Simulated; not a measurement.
Records of electronic-structure calculations.

**Monolayer T-GeI2, strain -4 %: surface electronic structure**

The cell holds 3 atoms: 2 I and 1 Ge. Cell: a = 3.965 Å, b = 3.965 Å, c = 18.395 Å, α = 90.0°, β = 90.0°, γ = 120.0°. It derives from GeI2. How the cell was made: sheets cut from a layered crystal; 1 sheet; biaxial strain (%): -4.; then relaxed. Regions: L1, 1 atom (1 I); L2, 1 atom (1 Ge); L3, 1 atom (1 I). Vacuum lies along c.

* method: DFT, PBEsol, plane-wave PAW, scalar-relativistic; PAW set soft_1
* program: unnamed code
* settings of one run: cutoff 420 eV, 12×12×1 k-mesh, Fermi-Dirac occupations, smearing width 0.02 eV, photon energies (21.2, 40.8, 250, 1486.7, 9251.7) eV, gaussian fwhm 0.3 eV, lorentzian fwhm at zero 0.05 eV, lorentzian slope 0.03 eV per eV, sample temperature 77 K, light unpolarised, analyser angle 60 deg from the beam (unpolarised) or the polarisation (linear), emission gaussian fwhm 0.2 eV, emission angle 45 deg from the normal, DOS method Gaussian, spectral half width 0.15 eV, supercell matrix ([1, 0, 0], [0, 1, 0], [0, 0, 1]), primitive lattice ([3.9648, 0.0, 0.0], [-1.9824, 3.433618, 0.0], [0.0, 0.0, 18.395]) Å, paw, PAW set soft 1
* cost: 2 runs, 10 s in all on 4 threads of Arm Neoverse V1, shared host (the runs of this entry)
* notes: The program’s warnings: xc potential rough in thin density. At 1486.7 eV the valence spectrum has its highest listed peaks within 13 eV at 1.3 eV (I 5p), 2.2 eV (I 5p), 3.4 eV (I 5p), 7.8 eV (Ge 4s) and 12.4 eV (I 5s), and the deeper Ge 3d line at 24.4 eV is higher still (without the spin–orbit splitting that a measurement shows). Spin–orbit coupling is left out, which matters for the heavy atoms here. The affinity uses the Kohn–Sham gap, which is too small, so the true affinity is lower and the true ionisation potential usually higher.
* ionisation potential: 5.25 eV
* electron affinity (Kohn–Sham): 2.96 eV

The valence top of monolayer T-GeI2, strain -4 % lies 5.25 eV below the vacuum and the lowest empty level 2.96 eV. The gap on the path is indirect, from a point between K and Γ to Γ.

## Bands by layer and vacuum level of monolayer SnO, strain +3 %

The cell holds 4 atoms: 2 Sn and 2 O. Cell: a = 3.913 Å, b = 3.913 Å, c = 17.736 Å, α = 90.0°, β = 90.0°, γ = 82.3°. It derives from SnO. How the cell was made: sheets cut from a layered crystal; 1 sheet; biaxial strain (%): 3.; then relaxed. Regions: L1, 1 atom (1 Sn); L2, 2 atoms (2 O); L3, 1 atom (1 Sn). Vacuum lies along c.

* method: DFT, PBEsol, plane-wave PAW, scalar-relativistic; PAW set soft_1
* program: unnamed code
* settings of one run: cutoff 420 eV, 8×8×1 k-mesh, Fermi-Dirac occupations, smearing width 0.02 eV, photon energies (21.2, 100, 1486.7, 8047.8, 9251.7) eV, gaussian fwhm 0.15 eV, lorentzian fwhm at zero 0.1 eV, lorentzian slope 0.03 eV per eV, sample temperature 300 K, light unpolarised, analyser angle 54.7 deg from the beam (unpolarised) or the polarisation (linear), emission gaussian fwhm 0.8 eV, DOS method Gaussian, spectral half width 0.08 eV, supercell matrix ([1, 0, 0], [0, 1, 0], [0, 0, 1]), primitive lattice ([3.91259, 0.0, 0.0], [0.523212, 3.877449, 0.0], [0.0, 0.0, 17.73552]) Å, paw, PAW set soft 1
* cost: 2 runs, 25 s in all on 4 threads of Arm Neoverse V1, shared host (the runs of this entry)
* notes: The program’s warnings: xc potential rough in thin density. At 1486.7 eV the valence spectrum has its highest listed peaks within 13 eV at 0.1 eV (Sn 5s), 0.6 eV (Sn 5s), 1.1 eV (mixed, Sn 5s leading), 4.8 eV (mixed, Sn 5s leading) and 6.8 eV (Sn 5s), and the deeper Sn 4d line at 20.3 eV is higher still (without the spin–orbit splitting that a measurement shows). Spin–orbit coupling is left out, which matters for the heavy atoms here. The affinity uses the Kohn–Sham gap, which is too small, so the true affinity is lower and the true ionisation potential usually higher.
* ionisation potential: 5.21 eV
* electron affinity (Kohn–Sham): 2.77 eV

The valence top of monolayer SnO, strain +3 % lies 5.21 eV below the vacuum and the lowest empty level 2.77 eV. The gap on the path is indirect, between two points on the line from P to Γ.

[Hosts, paths, dates, database ids (printed as entryN), source tags and the programs' standing remarks are cut or masked in the printed files.]

[Maps of the electrostatic potential energy from the program leave out the sawtooth potential of an applied field or a dipole correction, so their vacuum need not be flat; work functions include it.]
